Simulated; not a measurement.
# Preparing LaOF (P4/nmm) as a host crystal

Aim: the runs on the perfect crystal LaOF (P4/nmm) that a defect calculation needs first.

Program: an electronic-structure code. Level of theory: plane-wave PAW DFT, LDA; single point of the host's primitive cell on a dense mesh, in the first sound run; inputs show where later runs differ. Results are calculated unless marked as measured.

This is a report of a sequence of runs, with most program output left out.

## Step 1: Set-up

Symmetry: P4/nmm, No. 129, tetragonal system. The conventional cell has a = 4.001 Å, b = 4.001 Å, c = 5.712 Å, α = 90.00°, β = 90.00°, γ = 90.00°. Nearest to La lie 4 O at 2.36 Å and 4 F at 2.57 Å. O has 4 La at 2.36 Å nearest. Nearest to F lie 4 La at 2.57 Å. Farther neighbours and most contacts between anions are not listed.

## Step 2: Primitive cell on a dense mesh

A dense mesh gives the host's converged energy, against which the supercell's sampling is tested.

dense/input.yaml reads:

```yaml
crystal:
  lattice:
    - [4.0011947853, 0.0, 0.0]
    - [0.0, 4.0011947853, 0.0]
    - [0.0, 0.0, 5.7121769941]
  atoms:
    - { symbol: La, position: [0.5, 0.0, 0.7180017732] }
    - { symbol: La, position: [0.0, 0.5, 0.2819982268] }
    - { symbol: O, position: [0.0, 0.0, 0.5] }
    - { symbol: O, position: [0.5, 0.5, 0.5] }
    - { symbol: F, position: [0.5, 0.5, 0.0] }
    - { symbol: F, position: [0.0, 0.0, 0.0] }
basis:
  ecutwfc: 420
  xc_grid: 2
hamiltonian:
  xc: lda
kpoints:
  mp_grid: { grid: [7, 7, 5] }
scf:
  occupations: { method: fermi_dirac, width: 0.01 }
  max_iter: 80
```

Started as:

```console
$ dft run input.yaml --threads 4 --pin off --max-ram 7536MiB --backend cpu --events-out ev --progress --plain --runs-dir out
```

Wall time 9.6 s (4 threads of Intel Xeon Platinum 8259CL at 2.50GHz (Skylake/Cascade Lake), shared host); peak memory 0.53 GiB.

## Step 3: Self-consistent run

This step: plane-wave PAW DFT, LDA; single point of the defect-free supercell, a test of its k-points.

System of this step: LaOF (P4/nmm). The cell holds 48 atoms: 16 La, 16 O and 16 F. Its edges and angles: a = 8.002 Å, b = 8.002 Å, c = 11.424 Å, α = 90.0°, β = 90.0°, γ = 90.0°.

pristine.sampling/input.yaml reads:

```yaml
crystal:
  lattice:
    - [8.0023895707, 0.0, 0.0]
    - [0.0, 8.0023895707, 0.0]
    - [0.0, 0.0, 11.4243539881]
  atoms:
    - { symbol: La, position: [0.25, 0.0, 0.3590008866] }
    - { symbol: La, position: [0.0, 0.25, 0.1409991134] }
    - { symbol: O, position: [0.0, 0.0, 0.25] }
    - { symbol: O, position: [0.25, 0.25, 0.25] }
    - { symbol: F, position: [0.25, 0.25, 0.0] }
    - { symbol: F, position: [0.0, 0.0, 0.0] }
    - { symbol: La, position: [0.25, 0.0, 0.8590008866] }
    - { symbol: La, position: [0.0, 0.25, 0.6409991134] }
[... 36 atom lines left out ...]
    - { symbol: O, position: [0.5, 0.5, 0.75] }
    - { symbol: O, position: [0.75, 0.75, 0.75] }
    - { symbol: F, position: [0.75, 0.75, 0.5] }
    - { symbol: F, position: [0.5, 0.5, 0.5] }
basis:
  ecutwfc: 420
  xc_grid: 2
hamiltonian:
  xc: lda
kpoints:
  mp_grid: { grid: [1, 1, 1] }
scf:
  occupations: { method: fermi_dirac, width: 0.01 }
  max_iter: 80
```

Elapsed: 3.8 s, on 4 threads; peak memory 0.94 GiB; 12 s of CPU time.

Numbers from this step:

```yaml
energy_over_dense_mesh: 0.03387 eV/atom
```

## Step 4: Defect free supercell relaxed from its symmetric sites

This cell, the one that will hold the defects, is built from the relaxed host. Its coarser k-points can move the atoms a little, so it is relaxed from the symmetric sites, as the reference for the test of stability.

This step: plane-wave PAW DFT, LDA; relaxation of the defect-free supercell from its symmetric sites.

pristine.symmetric/input.yaml, as its differences from pristine.sampling/input.yaml of step 3:

```diff
@@ -64 +64,12 @@
   max_iter: 80
+output:
+  forces: true
+relax:
+  f_tol: 0.01
+  max_steps: 60
+  escape_saddle: false
+checkpoint:
+  write: "../pristine.symmetric.run"
+  compress: false
+  write_wavefunctions: false
+  write_every: 100000
```

The job ended after 11 s (4 threads; peak memory 0.96 GiB).

Hardly anything moved in the relaxation; the energy changed by under 0.2 meV an atom.

## Step 5: Defect free supercell relaxed from displaced atoms

This step: plane-wave PAW DFT, LDA; relaxation of the defect-free supercell from random displacements, a test of the host's stability.

pristine.rattled/input.yaml, as its differences from pristine.symmetric/input.yaml of step 4:

```diff
@@ -68,6 +68,6 @@
   f_tol: 0.01
-  max_steps: 60
-  escape_saddle: false
+  max_steps: 120
+  random_displacement: { amplitude: 0.08, seed: 57 }
 checkpoint:
-  write: "../pristine.symmetric.run"
+  write: "../pristine.rattled.run"
   compress: false
```

Wall time 17 s (4 threads); peak memory 0.96 GiB.

The steps of the relaxation:

```
step  energy less that of the first step (eV)  largest force component (eV/Å)
   1                                   0.0000                          1.6932
   2                                   0.2911                          2.5110
   3                                  -1.2605                          0.0372
   4                                  -1.2624                          0.0018
```

Relaxation step 2 was tried and not accepted.

The relaxation ends 26 meV an atom lower than the displaced start, with a largest force component of 0.0018 eV/Å.

## Step 6: Results

```yaml
supercell_relaxed_in_its_symmetry_less_the_displaced_and_relaxed_one: 0.000 eV
energy_an_atom_at_the_zone_centre_alone_less_that_on_the_dense_mesh: 0.034 eV
```

**Reading.** Step 5: The energy fell by 1.262 eV from the randomly displaced start; the atoms end within 0.005 Å of the sites as typed, once the mean shift is taken out. The displaced cell ends within 0.01 eV of the symmetric one relaxed in its symmetry, so no lower structure shows in this supercell. All at zero temperature.

[Logs are printed without paths, hosts, clocks, repeated set-up lines and the standing remarks that a program may print on its own settings, such as how far it seeks lower states.]

[Hosts, paths, dates, database ids (printed as entryN), source tags and the programs' standing remarks are cut or masked in the printed files.]

[Runs of the host that timed out are not shown.]

[For some hosts the program warned that the k-mesh of the response run may be too coarse for force constants and the static dielectric constant; such warnings are not always shown.]
